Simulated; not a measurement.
# Cl_As in BAs (F-43m), charge +2

One charge state (+2) of a substitutional impurity in BAs (F-43m), run in a cell of 64 host atoms with 1 As taken out and 1 Cl put in.

Method: plane-wave PAW DFT, PBE; relaxation and single points of a defect supercell at fixed charge in a uniform background.

## (1) The structure

The cell holds 64 atoms: 32 B, 31 As and 1 Cl. Cell: a = 9.619 Å, b = 9.619 Å, c = 9.619 Å, α = 90.0°, β = 90.0°, γ = 90.0°. It derives from BAs (space group F-43m). Nearest the centre at fractional (0.375, 0.375, 0.375): Cl8 at 0.00 Å, B12 at 2.08 Å, B19 at 2.08 Å, B34 at 2.08 Å, B57 at 2.08 Å, As7 at 3.40 Å, As6 at 3.40 Å, As5 at 3.40 Å. The cell carries charge +2.

As a file:

```xyz
64
Lattice="9.6186 0.0000 0.0000 0.0000 0.0000 -9.6186 0.0000 9.6186 0.0000" Properties=species:S:1:pos:R:3 pbc="T T T"
B     0.0000    0.0000    0.0000
B     0.0000    2.4047   -2.4047
B     2.4047    2.4047    0.0000
B     2.4047    0.0000   -2.4047
As    1.2023    3.6070   -1.2023
As    1.2023    1.2023   -3.6070
As    3.6070    1.2023   -1.2023
Cl    3.6070    3.6070   -3.6070
B     0.0000    4.8093    0.0000
B     0.0000    7.2140   -2.4047
B     2.4047    7.2140    0.0000
B     2.4047    4.8093   -2.4047
As    1.2023    8.4163   -1.2023
As    1.2023    6.0116   -3.6070
As    3.6070    6.0116   -1.2023
As    3.6070    8.4163   -3.6070
B     0.0000    0.0000   -4.8093
B     0.0000    2.4047   -7.2140
B     2.4047    2.4047   -4.8093
B     2.4047    0.0000   -7.2140
As    1.2023    3.6070   -6.0116
As    1.2023    1.2023   -8.4163
As    3.6070    1.2023   -6.0116
As    3.6070    3.6070   -8.4163
B     0.0000    4.8093   -4.8093
B     0.0000    7.2140   -7.2140
B     2.4047    7.2140   -4.8093
B     2.4047    4.8093   -7.2140
As    1.2023    8.4163   -6.0116
As    1.2023    6.0116   -8.4163
As    3.6070    6.0116   -6.0116
As    3.6070    8.4163   -8.4163
B     4.8093    0.0000    0.0000
B     4.8093    2.4047   -2.4047
B     7.2140    2.4047    0.0000
B     7.2140    0.0000   -2.4047
As    6.0116    3.6070   -1.2023
As    6.0116    1.2023   -3.6070
As    8.4163    1.2023   -1.2023
As    8.4163    3.6070   -3.6070
B     4.8093    4.8093    0.0000
B     4.8093    7.2140   -2.4047
B     7.2140    7.2140    0.0000
B     7.2140    4.8093   -2.4047
As    6.0116    8.4163   -1.2023
As    6.0116    6.0116   -3.6070
As    8.4163    6.0116   -1.2023
As    8.4163    8.4163   -3.6070
B     4.8093    0.0000   -4.8093
B     4.8093    2.4047   -7.2140
B     7.2140    2.4047   -4.8093
B     7.2140    0.0000   -7.2140
As    6.0116    3.6070   -6.0116
As    6.0116    1.2023   -8.4163
As    8.4163    1.2023   -6.0116
As    8.4163    3.6070   -8.4163
B     4.8093    4.8093   -4.8093
B     4.8093    7.2140   -7.2140
B     7.2140    7.2140   -4.8093
B     7.2140    4.8093   -7.2140
As    6.0116    8.4163   -6.0116
As    6.0116    6.0116   -8.4163
As    8.4163    6.0116   -6.0116
As    8.4163    8.4163   -8.4163
```

The host's dielectric constants go in as inputs: 9.86 for the electrons alone, 9.94 with the ions, computed on the host (DFPT, PBE).

The cell's shortest repeat is 9.6 Å.

The total moment is held at 2 μB.

## (2) Relaxing the atoms, PBE

Random displacements of about 0.03 Å break the site symmetry at the start, so that the relaxation can reach a distorted minimum if there is one. Forces are taken at the zone centre alone. The cell holds 2 electrons fewer than the neutral one, with a uniform background that keeps it neutral on the whole. The moment is locked at 2 μB to get this spin state; other moments, where tried, are runs of their own.

Contents of qp2_M2.relax_smeared/input.yaml:

```yaml
crystal:
  lattice:
    - [4.80930556, 0.0, 0.0]
    - [0.0, 0.0, -4.80930556]
    - [0.0, 4.80930556, 0.0]
  atoms:
    - { symbol: B, position: [0.0, 0.0, 0.0] }
    - { symbol: B, position: [0.0, 0.5, 0.5] }
    - { symbol: B, position: [0.5, 0.0, 0.5] }
    - { symbol: B, position: [0.5, 0.5, 0.0] }
    - { symbol: As, position: [0.25, 0.25, 0.75] }
    - { symbol: As, position: [0.25, 0.75, 0.25] }
    - { symbol: As, position: [0.75, 0.25, 0.25] }
    - { symbol: As, position: [0.75, 0.75, 0.75] }
  supercell: [2, 2, 2]
  defects: [{ substitution: { at: 7, symbol: Cl } }]
total_charge: 2
basis:
  ecutwfc: 420
  xc_grid: 2
hamiltonian:
  xc: pbe
  pseudopotentials: { kind: paw, paw: { folder: soft_1 } }
kpoints:
  mp_grid: { grid: [1, 1, 1] }
magnetization:
  spin_polarized: true
  initial_magnetization: 2
  spin_locking: { lock_magnetization: hard }
scf:
  occupations: { method: fermi_dirac, width: 0.01 }
  max_iter: 80
output:
  forces: true
  charged_corrections: { epsilon: 9.86, static_epsilon: 9.94 }
relax:
  f_tol: 0.008
  max_steps: 80
  random_displacement: { amplitude: 0.03, seed: 6 }
checkpoint:
  write: "../qp2_M2.relax_smeared.run"
  compress: false
  write_wavefunctions: true
  write_every: 100000
```

On the command line:

```bash
> dft run input.yaml --threads 4 --pin off --max-ram 7536MiB --backend cpu --events-out ev --progress --plain --runs-dir out
```

Numbers of over 12 decimals in the logs are rounded to 6 here.

The log of the run:

```text
[... repeated set-up lines and file paths are left out, and long positions are rounded to six places ...]
Engine: dft, aarch64-unknown-linux-gnu
Pseudopotentials: kind: paw
Pseudopotential: B, paw, valence charge 3, recommended cutoff 420 eV (normal), soft_1/B.paw
Pseudopotential: As, paw, valence charge 15, recommended cutoff 420 eV (normal), soft_1/As.paw
Pseudopotential: Cl, paw, valence charge 7, recommended cutoff 420 eV (normal), soft_1/Cl.paw
Functional definition: PBE
  parameter kappa = 0.804
  parameter beta = 0.066725
  exchange = pbe_x(kappa = kappa, mu = beta*pi^2/3)
  correlation = pbe_c(beta = beta)
Crystal: 64 atoms, lattice volume = 889.892 Å³
Basis set: ecut = 420 eV, 17365 PW (Γ), exchange–correlation on 144×144×144 points (8 copies of the dense FFT grid, shifted against one another)
Bands: 348, of which v1, the nominal top of the filled ones, is band 283 counted from 1 (282 counted from 0)
Symmetry: 1 space group operations
k-points: 1
Non-local potential: B, projectors of the file, l = 0: 2, l = 1: 2, l = 2: 1
Non-local potential: As, projectors of the file, l = 0: 2, l = 1: 2, l = 2: 3, l = 3: 1
Non-local potential: Cl, projectors of the file, l = 0: 2, l = 1: 2, l = 2: 1
PAW form: soft (Blöchl's): semilocal exchange-correlation on the pseudo side does not see the compensation charge
PAW one-centre angular grid: B, 110 points (default); XC on 64 Gauss nodes
PAW one-centre angular grid: As, 590 points (default); XC on 64 Gauss nodes
PAW one-centre angular grid: Cl, 110 points (default); XC on 64 Gauss nodes
Initial density: superposition of atomic densities (chi_scale 0.1, normalization cell, long waves kept (reshape's long-wave potential 0.49 eV rms))
Starting moments: Σ|m| = 2 μB on 64 of 64 sites
Initial wavefunctions: pseudopotential atomic-orbital guess
Functional: x = pbe(κ = 0.804, μ = 0.219515), c = pbe(β = 0.066725)
SCF iter   1: F=—  HF=-156649.641361 eV  |F-HF|=—  |Δ(HF+E_count)|=         —  Δρ=4.02e-2 (↑3.97e-2 ↓4.02e-2)  dr2=1.18e2  dr2_m=6.22e-2  M=2.000 μB ∫|m|=2.010 μB  β_m=0.30  ethr=3.10e-3  ⟨swp⟩=5.0  Hψ=2446  notcnv=0  defer=44
preconditioner: auto → Resta (q_TF=auto, 2.530 Å⁻¹)  ε∞=4.6  [insulator: Δε(μ)=0.070 eV  Ē_g=10.469 eV  σ=0.010 eV  W_gap=0.94  n_scr=250 (ndim 8)  ℏωp=19.9 eV  f_vac=0.000  D(μ)=8.83/eV (n_scr^D=32)  ε∞_Penn≈4.6]
spin=Collinear: Resta preconditioning applied to the charge; magnetization (m = ρ↑ − ρ↓) channel mixes plain (no charge-response kernel on spin).
SCF iter   2: F=—  HF=-156631.214271 eV  |F-HF|=—  |Δ(HF+E_count)|=    1.84e1  Δρ=2.56e-2 (↑2.53e-2 ↓2.56e-2)  dr2=3.89e1  dr2_m=3.30e-2  M=2.000 μB ∫|m|=2.015 μB  β_m=0.51  ethr=3.10e-3  ⟨swp⟩=3.0  Hψ=1101  notcnv=0  defer=107
SCF iter   3: F=—  HF=-156621.357106 eV  |F-HF|=—  |Δ(HF+E_count)|=    9.86e0  Δρ=7.97e-3 (↑7.90e-3 ↓7.97e-3)  dr2=2.89e0  dr2_m=6.85e-3  M=2.000 μB ∫|m|=2.064 μB  β_m=0.69  ethr=3.10e-3  ⟨swp⟩=6.0  Hψ=1831  notcnv=0  defer=106
SCF iter   4: F=—  HF=-156620.762213 eV  |F-HF|=—  |Δ(HF+E_count)|=   5.95e-1  Δρ=2.02e-3 (↑2.02e-3 ↓1.96e-3)  dr2=2.10e-1  dr2_m=5.05e-4  M=2.000 μB ∫|m|=2.086 μB  β_m=0.75  ethr=5.11e-4  ⟨swp⟩=4.0  Hψ=1021  notcnv=0  defer=120
SCF iter   5: F=—  HF=-156620.795071 eV  |F-HF|=—  |Δ(HF+E_count)|=   3.29e-2  Δρ=6.58e-4 (↑6.48e-4 ↓6.58e-4)  dr2=1.49e-2  dr2_m=1.43e-4  M=2.000 μB ∫|m|=2.090 μB  β_m=0.82  ethr=3.71e-5  ⟨swp⟩=4.0  Hψ=1101  notcnv=0  defer=120
SCF iter   6: F=—  HF=-156620.809616 eV  |F-HF|=—  |Δ(HF+E_count)|=   1.45e-2  Δρ=2.44e-4 (↑2.40e-4 ↓2.44e-4)  dr2=1.81e-3  dr2_m=1.62e-5  M=2.000 μB ∫|m|=2.093 μB  β_m=0.81  ethr=2.63e-6  ⟨swp⟩=4.0  Hψ=1168  notcnv=0  defer=120
SCF iter   7: F=—  HF=-156620.811446 eV  |F-HF|=—  |Δ(HF+E_count)|=   1.83e-3  Δρ=7.21e-5 (↑7.20e-5 ↓7.21e-5)  dr2=1.58e-4  dr2_m=1.07e-6  M=2.000 μB ∫|m|=2.094 μB  β_m=0.79  ethr=3.20e-7  ⟨swp⟩=2.0  Hψ=1152  notcnv=0  defer=120
SCF iter   8: F=—  HF=-156620.811997 eV  |F-HF|=—  |Δ(HF+E_count)|=   5.51e-4  Δρ=2.29e-5 (↑2.29e-5 ↓2.00e-5)  dr2=1.60e-5  dr2_m=3.12e-7  M=2.000 μB ∫|m|=2.094 μB  β_m=0.84  ethr=2.79e-8  ⟨swp⟩=2.0  Hψ=1262  notcnv=0  defer=120
SCF iter   9: F=—  HF=-156620.812021 eV  |F-HF|=—  |Δ(HF+E_count)|=   2.44e-5  Δρ=6.36e-6 (↑6.10e-6 ↓6.36e-6)  dr2=1.56e-6  dr2_m=1.57e-8  M=2.000 μB ∫|m|=2.094 μB  β_m=0.86  ethr=2.83e-10  ⟨swp⟩=3.0  Hψ=2736  notcnv=0
SCF iter  10: F=-156620.812023 eV  HF=-156620.812023 eV  |F-HF|=3.91e-8  |Δ(HF+E_count)|=   1.61e-6  Δρ=2.19e-6 (↑2.19e-6 ↓1.76e-6)  dr2=1.98e-7  dr2_m=3.70e-9  M=2.000 μB ∫|m|=2.094 μB  ethr=2.76e-10  ⟨swp⟩=4.0  Hψ=2297  notcnv=0
SCF 1 converged in 10 iterations: F = -156620.812023 eV  dr2 = 1.98e-7
  greatest PAW one-centre occupation: 0.999 electrons in one spin orbital (limit 2), on the As atom at site 6 (counted from 0), in its partial waves of l = 2
relax step   1: F+E_penalty+E_count = -156620.81202292 eV  Δ(F+E_penalty+E_count) = +0.000e0 eV  max|allowed force component| = 1.551e0 eV/Å  Δτ_max = 0.0000 Å  (10 SCF iters, dr2 threshold 1.60e-6 eV, accepted)
[... the SCF cycles and remarks between the steps are left out from here to the last step ...]
relax step   2: F+E_penalty+E_count = -156621.73795860 eV  Δ(F+E_penalty+E_count) = -9.259e-1 eV  max|allowed force component| = 7.287e-1 eV/Å  Δτ_max = 0.1144 Å  (5 SCF iters, dr2 threshold 1.00e-4 eV, accepted)
relax step   3: F+E_penalty+E_count = -156622.15054396 eV  Δ(F+E_penalty+E_count) = -4.126e-1 eV  max|allowed force component| = 2.866e-1 eV/Å  Δτ_max = 0.2000 Å  (6 SCF iters, dr2 threshold 3.32e-5 eV, accepted)
relax step   4: F+E_penalty+E_count = -156622.23141461 eV  Δ(F+E_penalty+E_count) = -8.087e-2 eV  max|allowed force component| = 1.286e-1 eV/Å  Δτ_max = 0.0784 Å  (5 SCF iters, dr2 threshold 1.27e-5 eV, accepted)
relax step   5: F+E_penalty+E_count = -156622.23970184 eV  Δ(F+E_penalty+E_count) = -8.287e-3 eV  max|allowed force component| = 8.125e-2 eV/Å  Δτ_max = 0.0235 Å  (6 SCF iters, dr2 threshold 2.56e-6 eV, accepted)
relax step   6: F+E_penalty+E_count = -156622.24848752 eV  Δ(F+E_penalty+E_count) = -8.786e-3 eV  max|allowed force component| = 8.891e-2 eV/Å  Δτ_max = 0.0414 Å  (6 SCF iters, dr2 threshold 1.33e-6 eV, accepted)
relax step   7: F+E_penalty+E_count = -156622.19548237 eV  Δ(F+E_penalty+E_count) = +5.301e-2 eV  max|allowed force component| = 3.510e-1 eV/Å  Δτ_max = 0.1993 Å  (8 SCF iters, dr2 threshold 3.16e-6 eV, rejected (line search))
relax step   8: F+E_penalty+E_count = -156622.27322607 eV  Δ(F+E_penalty+E_count) = -2.474e-2 eV  max|allowed force component| = 1.716e-1 eV/Å  Δτ_max = 0.0996 Å  (8 SCF iters, accepted)
relax step   9: F+E_penalty+E_count = -156622.28237877 eV  Δ(F+E_penalty+E_count) = -9.153e-3 eV  max|allowed force component| = 3.000e-1 eV/Å  Δτ_max = 0.0975 Å  (6 SCF iters, dr2 threshold 2.95e-5 eV, accepted)
relax step  10: F+E_penalty+E_count = -156622.31468139 eV  Δ(F+E_penalty+E_count) = -3.230e-2 eV  max|allowed force component| = 1.763e-1 eV/Å  Δτ_max = 0.1233 Å  (6 SCF iters, dr2 threshold 9.00e-5 eV, accepted)
relax step  11: F+E_penalty+E_count = -156622.29459681 eV  Δ(F+E_penalty+E_count) = +2.008e-2 eV  max|allowed force component| = 2.459e-1 eV/Å  Δτ_max = 0.0187 Å  (6 SCF iters, dr2 threshold 1.07e-5 eV, rejected (line search))
relax step  12: F+E_penalty+E_count = -156622.33693233 eV  Δ(F+E_penalty+E_count) = -2.225e-2 eV  max|allowed force component| = 3.743e-2 eV/Å  Δτ_max = 0.0091 Å  (8 SCF iters, accepted)
relax step  13: F+E_penalty+E_count = -156622.33808179 eV  Δ(F+E_penalty+E_count) = -1.149e-3 eV  max|allowed force component| = 2.548e-2 eV/Å  Δτ_max = 0.0066 Å  (7 SCF iters, accepted)
relax step  14: F+E_penalty+E_count = -156622.33846759 eV  Δ(F+E_penalty+E_count) = -3.858e-4 eV  max|allowed force component| = 1.046e-2 eV/Å  Δτ_max = 0.0038 Å  (6 SCF iters, accepted)
relax step  15: F+E_penalty+E_count = -156622.33853166 eV  Δ(F+E_penalty+E_count) = -6.407e-5 eV  max|allowed force component| = 4.647e-3 eV/Å  Δτ_max = 0.0041 Å  (5 SCF iters, accepted)
SCF iter   1: F=—  HF=-156622.338154 eV  |F-HF|=—  |Δ(HF+E_count)|=         —  Δρ=1.91e-5 (↑1.57e-5 ↓1.91e-5)  dr2=9.04e-6  dr2_m=1.85e-7  M=2.000 μB ∫|m|=2.151 μB  β_m=0.30  ethr=2.32e-8  ⟨swp⟩=4.0  Hψ=1402  notcnv=0  defer=112
SCF iter   2: F=—  HF=-156622.338546 eV  |F-HF|=—  |Δ(HF+E_count)|=   3.93e-4  Δρ=1.38e-5 (↑1.10e-5 ↓1.38e-5)  dr2=3.98e-6  dr2_m=1.01e-7  M=2.000 μB ∫|m|=2.151 μB  β_m=0.61  ethr=1.60e-9  ⟨swp⟩=2.0  Hψ=804  notcnv=0  defer=112
SCF iter   3: F=—  HF=-156622.338546 eV  |F-HF|=—  |Δ(HF+E_count)|=   5.67e-7  Δρ=2.47e-6 (↑2.11e-6 ↓2.47e-6)  dr2=1.60e-7  dr2_m=7.20e-9  M=2.000 μB ∫|m|=2.151 μB  β_m=0.68  ethr=7.03e-10  ⟨swp⟩=2.5  Hψ=841  notcnv=0  defer=112
iter 4 did not close the SCF: its close was put off for a magnetic moment that had not settled (scf_convergence_deferred on its scf_iter line)
SCF iter   4: F=-156622.338546 eV  HF=-156622.338546 eV  |F-HF|=8.09e-9  |Δ(HF+E_count)|=   1.25e-8  Δρ=8.66e-7 (↑7.95e-7 ↓8.66e-7)  dr2=2.66e-8  dr2_m=8.65e-10  M=2.000 μB ∫|m|=2.151 μB  β_m=0.73  ethr=1.13e-11  ⟨swp⟩=4.0  Hψ=1952  notcnv=0
SCF iter   5: F=-156622.338546 eV  HF=-156622.338546 eV  |F-HF|=4.37e-10  |Δ(HF+E_count)|=   2.94e-9  Δρ=2.99e-7 (↑2.99e-7 ↓2.83e-7)  dr2=3.69e-9  dr2_m=1.54e-10  M=2.000 μB ∫|m|=2.151 μB  ethr=4.70e-12  ⟨swp⟩=2.0  Hψ=1831  notcnv=0
SCF 16 converged in 5 iterations: F = -156622.338546 eV  dr2 = 3.69e-9
relax step  16: F+E_penalty+E_count = -156622.33854580 eV  Δ(F+E_penalty+E_count) = -1.413e-5 eV  max|allowed force component| = 9.621e-4 eV/Å  Δτ_max = 0.0011 Å  (5 SCF iters, accepted)
NSCF: frozen V_eff on 1 k-points
the band table was solved once a step of the walk had ended and its energy, with any forces and stress, was formed, with the checks that follow a solve (2534 applications of the Hamiltonian). They found nothing against the state; [...]
SCF converged after 5 iterations
Magnetization: 2.0000 μB (284.0000 up, 282.0000 down)
Absolute magnetization: 2.1547 μB (∫|ρ↑−ρ↓|, with the PAW one-centre terms)
Spin contamination: 0.0107 ħ² per cell (⟨S²⟩ above its minimum at these occupations)
Per-site moments (μB) at R_I (Å): [(0.011767, 0.855429), (0.018615, 0.854242), (0.013856, 0.853943), [... 61 left out ...]
Free energy (F): -156622.338546 eV
Harris-Foulkes:  -156622.338546 eV  (|F-HF|=4.37e-10)
Internal energy: -156622.338502 eV  (E = F + TS)
E sigma→0 (E₀):  -156622.338524 eV
Entropy (-TS):   -0.000044 eV (-0.001 meV/atom)
Fermi energy:    10.383051 (↑ 10.794704, ↓ 10.220935) eV
--- Per-component energies (eV) ---
  E_band       = -6926.296596
  E_kinetic    = 4716.745901
  E_local      = -62268.759337  (includes V_loc(G=0)·N_el)
  E_nonlocal   = -11875.551979
  E_hartree    = 34859.740267
  E_xc         = -3314.258400
  E_vxc        = -3607.897842  (∫ρ·V_xc dr)
  E_paw        = -65603.058655  (= ΣΔE_a)
  E_vpaw       = -3610.314273  (= ΣTr[D̂ρ^β])
  E_aug_tail   = -0.000038  (compensation charges beyond the density's cutoff)
  E_ewald      = -53137.196261
  E_smearing   = -0.000044  (= −TS)
  E_closure    = 0.000000  (closes the sum)
  E_deformation_potential = 32.985875  (in the stress; not in F)
  Σ components = -156622.338546   (vs F -156622.338546, Δ=0.00e0)
--- Forces (eV/Å), atoms counted from 1 ---
  atom   1  B      0.00070510     0.00028939     0.00016120
  atom   2  B      0.00041033    -0.00013913     0.00040273
  [... 2 atoms left out ...]
  atom   5  As    -0.00077017     0.00001269    -0.00020092
  atom   6  As    -0.00036577     0.00002217    -0.00094095
  atom   7  As    -0.00095774    -0.00048150    -0.00031794
  atom   8  Cl     0.00016864    -0.00015084    -0.00031055
  [... 3 atoms left out ...]
  atom  12  B     -0.00034532     0.00040522     0.00030561
  [... 6 atoms left out ...]
  atom  19  B     -0.00028274    -0.00028262    -0.00040444
  [... 1 atom left out ...]
  atom  21  As     0.00046012    -0.00011426     0.00036965
  [... 1 atom left out ...]
  atom  23  As    -0.00029770     0.00039070    -0.00002219
  [... 10 atoms left out ...]
  atom  34  B      0.00043866     0.00033370    -0.00037646
  [... 22 atoms left out ...]
  atom  57  B      0.00038212     0.00007270    -0.00000555
  [... 7 atoms left out ...]
  max |Σ_I F_I| component: 4.06e-5 eV/Å
--- Charged-cell corrections in eV (Makov–Payne, q = +2.000 e, ε = 9.940) ---
  F (periodic)     = -156622.338546  (uncorrected; the corrections below are reported, never added to it)
  E_corr1          = +0.854649  (monopole, q²α_M/2εL)
  F Makov-Payne    = -156621.483897  (F + E_corr1; no measured alignment; for a localised charge, not one spread in a band: unchecked)
  no potential alignment in this run, which stands beside a crystal: run the host's input off dft write-host-input, and read the two finished runs by dft place-levels (neither reads a slab, a wire or a sheet, whose cell leaves a vacuum)
--- Band table (eV) ---
  k-point 0 ↑: bands = ["-25.5786", "-25.5785", "-25.5754", "-25.5753", [... 340 left out ...] "16.2740", "16.2762", "16.3418", "16.3582"]
  k-point 0 ↓: bands = ["-25.5762", "-25.5761", "-25.5709", "-25.5709", [... 340 left out ...] "16.2946", "16.2972", "16.3662", "16.3847"]
--- Relaxed structure (16 steps of the walk, 14 accepted, 0 SCFs on fresh bases) ---
  F+E_penalty+E_count = -156622.33854580 eV   max|allowed force component| = 9.621e-4 eV/Å
  atoms:
    - { symbol: B, position: [0.000443, -0.000147, 0.000734] }
    - { symbol: B, position: [0.000386, 0.250381, 0.251502] }
    [... 2 atoms left out ...]
    - { symbol: As, position: [0.123329, 0.122946, 0.373975] }
    - { symbol: As, position: [0.128231, 0.375188, 0.126857] }
    - { symbol: As, position: [0.375580, 0.123449, 0.122590] }
    - { symbol: Cl, position: [0.374232, 0.406887, 0.376206] }
    [... 3 atoms left out ...]
    - { symbol: B, position: [0.225290, 0.225325, 0.525151] }
    [... 6 atoms left out ...]
    - { symbol: B, position: [0.245429, 0.513544, 0.245503] }
    [... 1 atom left out ...]
    - { symbol: As, position: [0.123619, 0.629290, 0.375927] }
    [... 1 atom left out ...]
    - { symbol: As, position: [0.377792, 0.628959, 0.122516] }
    [... 10 atoms left out ...]
    - { symbol: B, position: [0.525944, 0.225277, 0.224485] }
    [... 22 atoms left out ...]
    - { symbol: B, position: [0.504929, 0.513545, 0.505007] }
    [... 7 atoms left out ...]
```

Run time: 4 min. Hardware: 4 threads of Arm Neoverse V1, shared host; peak memory 2.1 GiB.

Step by step:

| step | energy less that of the first step (eV) | largest force component (eV/Å) |
| --- | --- | --- |
| 1 | 0.0000 | 1.5507 |
| 2 | -0.9259 | 0.7287 |
| 3 | -1.3385 | 0.2866 |
| 4 | -1.4194 | 0.1286 |
| 5 | -1.4277 | 0.0812 |
| 6 | -1.4365 | 0.0889 |
| 7 | -1.3835 | 0.3510 |
| 8 | -1.4612 | 0.1716 |
| 9 | -1.4704 | 0.3000 |
| 10 | -1.5027 | 0.1763 |
| 11 | -1.4826 | 0.2459 |
| 12 | -1.5249 | 0.0374 |
| 13 | -1.5261 | 0.0255 |
| 14 | -1.5264 | 0.0105 |
| 15 | -1.5265 | 0.0046 |
| 16 | -1.5265 | 0.0010 |

Relaxation steps 7, 11 were tried and not accepted.

The atoms that moved most (Å, from the sites as typed, ahead of the random displacement, the mean shift of all atoms taken out):

| atom | dx | dy | dz | length |
| --- | --- | --- | --- | --- |
| B34 | 0.245 | -0.245 | 0.242 | 0.423 |
| B12 | -0.242 | 0.242 | 0.242 | 0.419 |
| Cl8 | -0.012 | 0.012 | -0.302 | 0.302 |
| B57 | 0.043 | 0.048 | -0.126 | 0.141 |
| B19 | -0.048 | -0.043 | -0.126 | 0.141 |
| As23 | 0.023 | -0.024 | -0.033 | 0.047 |
| As53 | 0.024 | -0.023 | -0.033 | 0.047 |
| As21 | -0.017 | 0.009 | -0.037 | 0.042 |

The largest force component ends at 0.0010 eV/Å, within the tolerance of 0.008 eV/Å. The energy fell by 1.53 eV, counted from the randomly displaced start.

Neighbours of Cl8 at the end:

| atom | distance (Å) |
| --- | --- |
| B57 | 2.041 |
| B19 | 2.042 |
| B12 | 2.675 |
| B34 | 2.704 |
| As31 | 3.223 |
| As21 | 3.223 |
| As53 | 3.243 |
| As23 | 3.243 |

(Part 1 of 2 ends here.)

[Logs are printed without paths, hosts, clocks, repeated set-up lines and the standing remarks that a program may print on its own settings, such as how far it seeks lower states.]

[Hosts, paths, dates, database ids (printed as entryN), source tags and the programs' standing remarks are cut or masked in the printed files.]

[A defect's name tells the site on which it was built; relaxed atoms can leave that site.]

[For some hosts the program warned that the k-mesh of the response run may be too coarse for force constants and the static dielectric constant; such warnings are not shown here.]
